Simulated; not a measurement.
**Dielectric response of TiO2 (110) films**

Wanted: ε of rutile TiO2 (110) by finite fields on slabs, and the band edges against the vacuum where run.

Method: plane-wave DFT, PBE, built-in PAW, in the first sound run; inputs show where later runs differ.

**Measured values to reproduce.**

For TiO2, rutile (literature experimental value), “Hydrogen related defects in titanium dioxide at the interface to palladium” (2021, arxiv:2112.05953) quotes earlier work: band gap 3.05 eV [Literature gap; measurement temperature and type of gap (optical or fundamental) not …].

The raw output is cut from this account; settings, times and results stay.

## 1. Set-up

The cell holds 12 atoms: 8 O and 4 Ti. Cell: a = 2.959 Å, b = 6.497 Å, c = 23.782 Å, α = 90.0°, β = 90.0°, γ = 90.0°. It derives from TiO2 (rutile TiO2). Vacuum lies along c.

## 2. Relaxation, 12 atoms, units 2

The structure is relaxed first, because levels and dipoles at a surface follow the positions of the outer atoms.

File input.yaml:

```yaml
crystal:
  lattice:
    - [2.959, 0.0, 0.0]
    - [0.0, 6.49689711, 0.0]
    - [0.0, 0.0, 23.7822384239]
  atoms:
    - { symbol: O, position: [0.0, 0.5, 0.3784336798] }
    - { symbol: Ti, position: [0.0, 0.0, 0.4317043145] }
    - { symbol: Ti, position: [0.5, 0.5, 0.4317043145] }
    - { symbol: O, position: [0.5, 0.805, 0.4317043145] }
    - { symbol: O, position: [0.5, 0.195, 0.4317043145] }
    - { symbol: O, position: [0.0, 0.5, 0.4849749492] }
    - { symbol: O, position: [0.0, 0.0, 0.5150250508] }
    - { symbol: Ti, position: [0.0, 0.5, 0.5682956855] }
    - { symbol: Ti, position: [0.5, 0.0, 0.5682956855] }
    - { symbol: O, position: [0.5, 0.305, 0.5682956855] }
    - { symbol: O, position: [0.5, 0.695, 0.5682956855] }
    - { symbol: O, position: [0.0, 0.0, 0.6215663202] }
kpoints:
  mp_grid: { grid: [10, 4, 1] }
hamiltonian:
  xc: pbe
scf:
  occupations: { method: fixed }
  convergence: { dr2_threshold: 1.0e-09 }
efield:
  axis: 3
  dipole_correction: true
  ramp_position: 0.97
  ramp_width: 0.06
relax:
  f_tol: 0.003
  max_steps: 100
output:
  eigenvalues: true
  write_potential: true
  write_density: true
  volumetric_format: npy
```

On the command line:

```sh
$ dft run input.yaml --threads 4 --pin off --max-ram 8192MiB --backend cpu --events-out ev --progress --plain --runs-dir out
```

Wall time 2.1 min (4 threads of Arm Neoverse V1, shared host); peak memory 1.1 GiB.

Step by step:

```csv
step,energy less that of the first step (eV),largest force component (eV/Å)
1,0.0000,4.1242
2,-1.4984,3.1206
3,-1.9995,3.7218
4,-2.3487,0.7934
5,-2.4017,0.2772
6,-2.4089,0.0449
7,-2.4091,0.0096
8,-2.4091,0.0011
```

Forces are held to the 4 operations that the program found; a distortion that breaks them can't arise in this run.

The atoms that moved most (Å):

```csv
atom,dx,dy,dz,length
Ti9,0.000,0.000,0.343,0.343
Ti3,0.000,0.000,-0.343,0.343
Ti8,0.000,0.000,-0.272,0.272
Ti2,0.000,0.000,0.272,0.272
O12,0.000,0.000,0.135,0.135
O1,0.000,0.000,-0.135,0.135
O11,0.000,-0.029,0.130,0.133
O10,0.000,0.029,0.130,0.133
```

Final coordinates:

```cif
data_structure
_symmetry_space_group_name_H-M 'P 1'
_symmetry_Int_Tables_number 1
_cell_length_a 2.9590
_cell_length_b 6.4969
_cell_length_c 23.7822
_cell_angle_alpha 90.000
_cell_angle_beta 90.000
_cell_angle_gamma 90.000
_cell_volume 457.20
loop_
_atom_site_label
_atom_site_type_symbol
_atom_site_fract_x
_atom_site_fract_y
_atom_site_fract_z
_atom_site_occupancy
O1 O 0.00000 0.50000 0.37274 1
Ti2 Ti 0.00000 0.00000 0.44316 1
Ti3 Ti 0.50000 0.50000 0.41729 1
O4 O 0.50000 0.80952 0.42626 1
O5 O 0.50000 0.19048 0.42626 1
O6 O 0.00000 0.50000 0.48218 1
O7 O 0.00000 0.00000 0.51782 1
Ti8 Ti 0.00000 0.50000 0.55684 1
Ti9 Ti 0.50000 0.00000 0.58271 1
O10 O 0.50000 0.30952 0.57374 1
O11 O 0.50000 0.69048 0.57374 1
O12 O 0.00000 0.00000 0.62726 1
```

Numbers from this step:

```yaml
gap_on_the_k_mesh: 2.381 eV
dipole_along_the_normal: 1.67e-7 e·Å
ionisation_energy_upper_face: 7.472 eV
electron_affinity_upper_face: 5.091 eV
```

Running mean over 3.248 Å of the planar mean; the ramp of the sawtooth is left out. Electron's electrostatic potential energy less the highest filled level against z:

```csv
z (Å),electron's electrostatic potential energy less the highest filled level (eV)
3.0,7.47
3.5,7.47
4.0,7.47
4.5,7.47
5.0,7.47
5.5,7.47
6.0,7.46
6.5,7.41
7.0,7.05
7.5,6.16
8.0,4.78
8.5,2.18
9.0,-0.642
9.5,-2.35
10.0,-3.36
10.5,-3.61
11.0,-3.65
11.5,-3.38
12.0,-3.18
12.5,-3.59
13.0,-3.63
13.5,-3.57
14.0,-3.01
14.5,-1.70
15.0,0.469
15.5,3.46
16.0,5.47
16.5,6.60
17.0,7.27
17.5,7.44
18.0,7.47
18.5,7.47
19.0,7.47
19.5,7.47
20.0,7.47
20.5,7.47
```

The relaxation took 8 steps and lowered the energy by 2.4 eV; the largest force on the free atoms ends at 0.0011 eV/Å.

The gap is 2.38 eV, with the valence edge 7.47 eV and the conduction edge 5.09 eV under the upper vacuum level.

## 3. Atoms held, 12 atoms, units 2, field 0.05 V/Å

A sawtooth potential applies the field, turning back in the middle of the vacuum. With the dipole correction the typed value is the field outside the slab. The induced dipole is small, so the SCF threshold is tight.

File input.yaml:

```yaml
crystal:
  lattice:
    - [2.959, 0.0, 0.0]
    - [0.0, 6.49689711, 0.0]
    - [0.0, 0.0, 23.7822384239]
  atoms:
    - { symbol: O, position: [0.0, 0.5, 0.3727408984] }
    - { symbol: Ti, position: [0.0, 0.0, 0.4431610417] }
    - { symbol: Ti, position: [0.5, 0.5, 0.4172932713] }
    - { symbol: O, position: [0.5, 0.8095225836, 0.4262555685] }
    - { symbol: O, position: [0.5, 0.1904774164, 0.4262555685] }
    - { symbol: O, position: [0.0, 0.5, 0.4821837291] }
    - { symbol: O, position: [0.0, 0.0, 0.5178162659] }
    - { symbol: Ti, position: [0.0, 0.5, 0.5568389559] }
    - { symbol: Ti, position: [0.5, 0.0, 0.5827067336] }
    - { symbol: O, position: [0.5, 0.3095225923, 0.5737444318] }
    - { symbol: O, position: [0.5, 0.6904774077, 0.5737444318] }
    - { symbol: O, position: [0.0, 0.0, 0.6272591035] }
kpoints:
  mp_grid: { grid: [10, 4, 1] }
hamiltonian:
  xc: pbe
scf:
  occupations: { method: fixed }
  convergence: { dr2_threshold: 1.0e-10 }
efield:
  axis: 3
  dipole_correction: true
  ramp_position: 0.97
  ramp_width: 0.06
  amplitude: 0.05
output:
  write_potential: true
  write_density: true
  volumetric_format: npy
```

Elapsed: 22 s, on 4 threads; peak memory 1.1 GiB.

This step gave:

```yaml
gap_on_the_k_mesh: 2.372 eV
dipole_along_the_normal: 0.03016 e·Å
```

The dipole is 0.0302 e·Å, and the gap on the mesh 2.372 eV.

## 4. Single point, 12 atoms, units 2, field -0.05 V/Å

input.yaml: that of step 3 with these lines changed.

```diff
@@ -30,3 +30,3 @@
   ramp_width: 0.06
-  amplitude: 0.05
+  amplitude: -0.05
 output:
```

Run time: 22 s. Hardware: 4 threads; peak memory 1.1 GiB.

The dipole is -0.0301 e·Å, and the gap on the mesh 2.372 eV.

## 5. Response with the atoms held, 12 atoms, units 2

This step: plane-wave DFT, PBE, built-in PAW; response to a field along the normal, atoms held.

The two fields give this film's response with the atoms held: the electronic part.

This step gave:

```yaml
equivalent_conductor_thickness_p_eps_0ae: 5.677 Å
distance_between_the_outer_atoms: 6.053 Å
thickness: 6.497 Å
```

Local field over the applied field, running mean. From the potentials at -0.05 and 0.05 V/Å; running mean over 3.248 Å, taken twice. Local field over applied field against z:

```csv
z (Å),local field over applied field
4,0.998
5,0.994
6,0.962
7,0.866
8,0.696
9,0.484
10,0.300
11,0.191
12,0.159
13,0.208
14,0.334
15,0.530
16,0.738
17,0.893
18,0.973
19,0.997
```

The induced electron density oscillates, so the rows of the table below give means over 0.5 Å (shorter at the two ends). Its distinct maxima (Å: e/Å³ per V/Å): 9.07: 0.00251, 11.59: 7.6e-4, 13.82: 2.7e-4. Distinct minima: 9.96: -2.6e-4, 12.19: -7.6e-4, 14.72: -0.00251.

Electrons, planar mean, per unit field. The induced electron density by z; means over each step:

```csv
z (Å),induced electron density (e/Å³ per V/Å)
4.0,6.7e-8
4.5,2.5e-7
5.0,1.1e-6
5.5,4.8e-6
6.0,1.9e-5
6.5,7.6e-5
7.0,2.6e-4
7.5,8.1e-4
8.0,0.00189
8.5,0.00227
9.0,0.00236
9.5,0.00160
10.0,7.7e-6
10.5,1.9e-5
11.0,1.3e-5
11.5,5.9e-4
12.0,-2.8e-4
12.5,-3.9e-4
13.0,1.3e-4
13.5,-2.4e-5
14.0,-5.2e-4
14.5,-0.00217
15.0,-0.00226
15.5,-0.00230
16.0,-0.00137
16.5,-5.1e-4
17.0,-1.6e-4
17.5,-4.2e-5
18.0,-1.1e-5
18.5,-2.6e-6
19.0,-5.9e-7
19.5,-1.4e-7
```

By hand: between -0.05 and 0.05 V/Å the dipole changes by 0.06031 e·Å, a slope of 0.6031 e·Å²/V. A perfect conductor of thickness t has p = ε₀AEt, so t = 180.95 × 0.6031 / 19.224 = 5.68 Å (e/ε₀ = 180.95 V·Å, A in Å²).

The induced dipole is that of a conductor 5.68 Å thick.

## 6. Field on, atoms free, 12 atoms, field 0.05 V/Å

This step: plane-wave DFT, PBE, built-in PAW.

Now the atoms may follow the field. A weak field makes forces of meV/Å to tens of meV/Å, so the force tolerance is set well below the usual one.

input.yaml: that of step 4 with these lines changed.

```diff
@@ -30,3 +30,6 @@
   ramp_width: 0.06
-  amplitude: -0.05
+  amplitude: 0.05
+relax:
+  f_tol: 0.0006
+  max_steps: 70
 output:
```

The job ended after 49 s (4 threads; peak memory 1 GiB).

Hardly anything moved in the relaxation; the energy changed by under 0.2 meV an atom.

Read from the output:

| Quantity | Value |
| --- | --- |
| gap on the k-mesh | 2.379 eV |
| dipole along the normal | 0.03387 e·Å |

The relaxation took 4 steps and lowered the energy by 9.3e-5 eV; the largest force on the free atoms ends at 2.3e-4 eV/Å.

The dipole is 0.0339 e·Å, and the gap on the mesh 2.379 eV.

## 7. Field on, atoms free, 12 atoms, field -0.05 V/Å

The opposite sign, again from the field-free geometry; the difference of the two cancels what relaxes without a field.

input.yaml: that of step 6 with these lines changed.

```diff
@@ -30,3 +30,3 @@
   ramp_width: 0.06
-  amplitude: 0.05
+  amplitude: -0.05
 relax:
```

Elapsed: 49 s, on 4 threads; peak memory 1 GiB; 3.2 min of CPU time.

No atom moved by 0.005 Å in the relaxation.

The relaxation took 4 steps and lowered the energy by 9.3e-5 eV; the largest force on the free atoms ends at 2.3e-4 eV/Å.

The dipole is -0.0339 e·Å, and the gap on the mesh 2.379 eV.

## 8. Response with the atoms relaxed, 12 atoms, units 2

This step: plane-wave DFT, PBE, built-in PAW; response to a field along the normal, atoms relaxed.

The two relaxed runs give the static response.

Numbers from this step:

* equivalent conductor thickness p/(ε₀AE): 6.377 Å

Local field over the applied field, running mean. From the potentials at -0.05 and 0.05 V/Å; running mean over 3.248 Å, taken twice. The local field over applied field by z:

```csv
z (Å),local field over applied field
4.01,0.999
4.46,0.999
4.91,0.996
5.35,0.989
5.65,0.981
6.09,0.962
6.54,0.923
6.99,0.864
7.43,0.789
7.88,0.692
8.32,0.582
8.77,0.468
9.07,0.392
9.51,0.287
9.96,0.207
10.40,0.140
10.85,0.0948
11.30,0.0725
11.74,0.0598
12.04,0.0598
12.49,0.0725
12.93,0.0948
13.38,0.140
13.82,0.207
14.27,0.287
14.72,0.392
15.01,0.468
15.46,0.582
15.90,0.692
16.35,0.789
16.80,0.864
17.24,0.923
17.69,0.962
18.13,0.981
18.43,0.989
18.88,0.996
19.32,0.999
19.77,0.999
```

The induced dipole is that of a conductor 6.38 Å thick.

## 9. Relaxing the slab, 18 atoms, units 3

This step: plane-wave DFT, PBE, built-in PAW.

System of this step: TiO2 (110), 3 units. The cell holds 18 atoms: 12 O and 6 Ti. Cell: a = 2.959 Å, b = 6.497 Å, c = 27.031 Å, α = 90.0°, β = 90.0°, γ = 90.0°. It derives from TiO2 (rutile TiO2). Vacuum lies along c.

The next thickness, treated alike, so that differences show the interior and the faces cancel.

File input.yaml:

```yaml
crystal:
  lattice:
    - [2.959, 0.0, 0.0]
    - [0.0, 6.49689711, 0.0]
    - [0.0, 0.0, 27.0306869767]
  atoms:
    - { symbol: O, position: [0.0, 0.5, 0.3329549119] }
    - { symbol: Ti, position: [0.0, 0.0, 0.3798236776] }
    - { symbol: Ti, position: [0.5, 0.5, 0.3798236776] }
    - { symbol: O, position: [0.5, 0.805, 0.3798236776] }
    - { symbol: O, position: [0.5, 0.195, 0.3798236776] }
    - { symbol: O, position: [0.0, 0.5, 0.4266924433] }
    - { symbol: O, position: [0.0, 0.0, 0.4531312343] }
    - { symbol: Ti, position: [0.0, 0.5, 0.5] }
    - { symbol: Ti, position: [0.5, 0.0, 0.5] }
    - { symbol: O, position: [0.5, 0.305, 0.5] }
    - { symbol: O, position: [0.5, 0.695, 0.5] }
    - { symbol: O, position: [0.0, 0.0, 0.5468687657] }
    - { symbol: O, position: [0.0, 0.5, 0.5733075567] }
    - { symbol: Ti, position: [0.0, 0.0, 0.6201763224] }
    - { symbol: Ti, position: [0.5, 0.5, 0.6201763224] }
    - { symbol: O, position: [0.5, 0.805, 0.6201763224] }
    - { symbol: O, position: [0.5, 0.195, 0.6201763224] }
    - { symbol: O, position: [0.0, 0.5, 0.6670450881] }
kpoints:
  mp_grid: { grid: [10, 4, 1] }
hamiltonian:
  xc: pbe
scf:
  occupations: { method: fixed }
  convergence: { dr2_threshold: 1.0e-09 }
efield:
  axis: 3
  dipole_correction: true
  ramp_position: 0.97
  ramp_width: 0.06
relax:
  f_tol: 0.003
  max_steps: 100
output:
  eigenvalues: true
  write_potential: true
  write_density: true
  volumetric_format: npy
  elf: true
```

It took 4.4 min on 4 threads; peak memory 1.6 GiB; 18 min of CPU time.

Step by step:

```csv
step,energy less that of the first step (eV),largest force component (eV/Å)
1,0.0000,3.5040
2,-1.1117,2.3497
3,-1.6268,0.6615
4,-1.6580,0.3011
5,-1.6578,0.3561
6,-1.6679,0.0266
7,-1.6680,0.0050
8,-1.6680,0.0004
```

Relaxation step 5 was tried and not accepted.

The run keeps the 4 symmetry operations that the program found, so distortions that break them were not tested.

The atoms that moved most (Å):

```csv
atom,dx,dy,dz,length
O16,0.000,0.061,0.213,0.222
O17,0.000,-0.061,0.213,0.222
O4,0.000,0.061,-0.213,0.222
O5,0.000,-0.061,-0.213,0.222
Ti3,0.000,0.000,-0.174,0.174
Ti15,0.000,0.000,0.174,0.174
Ti14,0.000,0.000,-0.102,0.102
Ti2,0.000,0.000,0.102,0.102
```

The relaxed structure:

```cif
data_structure
_symmetry_space_group_name_H-M 'P 1'
_symmetry_Int_Tables_number 1
_cell_length_a 2.9590
_cell_length_b 6.4969
_cell_length_c 27.0307
_cell_angle_alpha 90.000
_cell_angle_beta 90.000
_cell_angle_gamma 90.000
_cell_volume 519.65
loop_
_atom_site_label
_atom_site_type_symbol
_atom_site_fract_x
_atom_site_fract_y
_atom_site_fract_z
_atom_site_occupancy
O1 O 0.00000 0.50000 0.33323 1
Ti2 Ti 0.00000 0.00000 0.38359 1
Ti3 Ti 0.50000 0.50000 0.37340 1
O4 O 0.50000 0.81439 0.37195 1
O5 O 0.50000 0.18561 0.37195 1
O6 O 0.00000 0.50000 0.42798 1
O7 O 0.00000 0.00000 0.45195 1
Ti8 Ti 0.00000 0.50000 0.50000 1
Ti9 Ti 0.50000 0.00000 0.50000 1
O10 O 0.50000 0.29545 0.50000 1
O11 O 0.50000 0.70455 0.50000 1
O12 O 0.00000 0.00000 0.54805 1
O13 O 0.00000 0.50000 0.57202 1
Ti14 Ti 0.00000 0.00000 0.61641 1
Ti15 Ti 0.50000 0.50000 0.62660 1
O16 O 0.50000 0.81439 0.62805 1
O17 O 0.50000 0.18561 0.62805 1
O18 O 0.00000 0.50000 0.66677 1
```

The relaxation took 8 steps and lowered the energy by 1.7 eV; the largest force on the free atoms ends at 3.7e-4 eV/Å.

The gap is 1.40 eV, with the valence edge 7.41 eV and the conduction edge 6.01 eV under the upper vacuum level.

## 10. Single point, 18 atoms, units 3, field 0.05 V/Å

File input.yaml:

```yaml
crystal:
  lattice:
    - [2.959, 0.0, 0.0]
    - [0.0, 6.49689711, 0.0]
    - [0.0, 0.0, 27.0306869767]
  atoms:
    - { symbol: O, position: [0.0, 0.5, 0.3332285705] }
    - { symbol: Ti, position: [0.0, 0.0, 0.3835862178] }
    - { symbol: Ti, position: [0.5, 0.5, 0.373404117] }
    - { symbol: O, position: [0.5, 0.8143936791, 0.3719453672] }
    - { symbol: O, position: [0.5, 0.1856063209, 0.3719453672] }
    - { symbol: O, position: [0.0, 0.5, 0.4279753592] }
    - { symbol: O, position: [0.0, 0.0, 0.4519549005] }
    - { symbol: Ti, position: [0.0, 0.5, 0.5000000001] }
    - { symbol: Ti, position: [0.5, 0.0, 0.4999999999] }
    - { symbol: O, position: [0.5, 0.2954536745, 0.5000000006] }
    - { symbol: O, position: [0.5, 0.7045463255, 0.5000000006] }
    - { symbol: O, position: [0.0, 0.0, 0.548045099] }
    - { symbol: O, position: [0.0, 0.5, 0.5720246407] }
    - { symbol: Ti, position: [0.0, 0.0, 0.616413782] }
    - { symbol: Ti, position: [0.5, 0.5, 0.6265958825] }
    - { symbol: O, position: [0.5, 0.814393679, 0.628054633] }
    - { symbol: O, position: [0.5, 0.185606321, 0.628054633] }
    - { symbol: O, position: [0.0, 0.5, 0.6667714291] }
kpoints:
  mp_grid: { grid: [10, 4, 1] }
hamiltonian:
  xc: pbe
scf:
  occupations: { method: fixed }
  convergence: { dr2_threshold: 1.0e-10 }
efield:
  axis: 3
  dipole_correction: true
  ramp_position: 0.97
  ramp_width: 0.06
  amplitude: 0.05
output:
  write_potential: true
  write_density: true
  volumetric_format: npy
```

The job ended after 50 s (4 threads; peak memory 1.7 GiB; 3.3 min of CPU time).

The dipole is 0.0452 e·Å, and the gap on the mesh 1.400 eV.

## 11. Atoms held, 18 atoms, units 3, field -0.05 V/Å

input.yaml: that of step 10 with these lines changed.

```diff
@@ -36,3 +36,3 @@
   ramp_width: 0.06
-  amplitude: 0.05
+  amplitude: -0.05
 output:
```

Run time: 50 s. Hardware: 4 threads; peak memory 1.7 GiB.

The dipole is -0.0452 e·Å, and the gap on the mesh 1.400 eV.

## 12. Response with the atoms held, 18 atoms, units 3

This step: plane-wave DFT, PBE, built-in PAW; response to a field along the normal, atoms held.

Local field over the applied field, running mean. From the potentials at -0.05 and 0.05 V/Å; running mean over 3.248 Å, taken twice. The local field over applied field by z:

```csv
z (Å),local field over applied field
4.5,0.999
5.0,0.995
5.5,0.987
6.0,0.967
6.5,0.930
7.0,0.874
7.5,0.798
8.0,0.705
8.5,0.598
9.0,0.487
9.5,0.383
10.0,0.295
10.5,0.229
11.0,0.181
11.5,0.150
12.0,0.133
12.5,0.128
13.0,0.126
13.5,0.126
14.0,0.126
14.5,0.127
15.0,0.133
15.5,0.148
16.0,0.178
16.5,0.225
17.0,0.291
17.5,0.377
18.0,0.481
18.5,0.592
19.0,0.698
19.5,0.793
20.0,0.870
20.5,0.928
21.0,0.965
21.5,0.986
22.0,0.995
22.5,0.999
```

The induced dipole is that of a conductor 8.50 Å thick.

[end of part 1 of 3]

[Long decimals in the printed logs are rounded to 6 places.]

[Logs are printed without paths, hosts, clocks, repeated set-up lines and the standing remarks that a program may print on its own settings, such as how far it seeks lower states.]

[Hosts, paths, dates, database ids (printed as entryN), source tags and the programs' standing remarks are cut or masked in the printed files.]

[Maps of the electrostatic potential energy from the program leave out the sawtooth potential of an applied field or a dipole correction, so their vacuum need not be flat; planar profiles and work functions include it.]
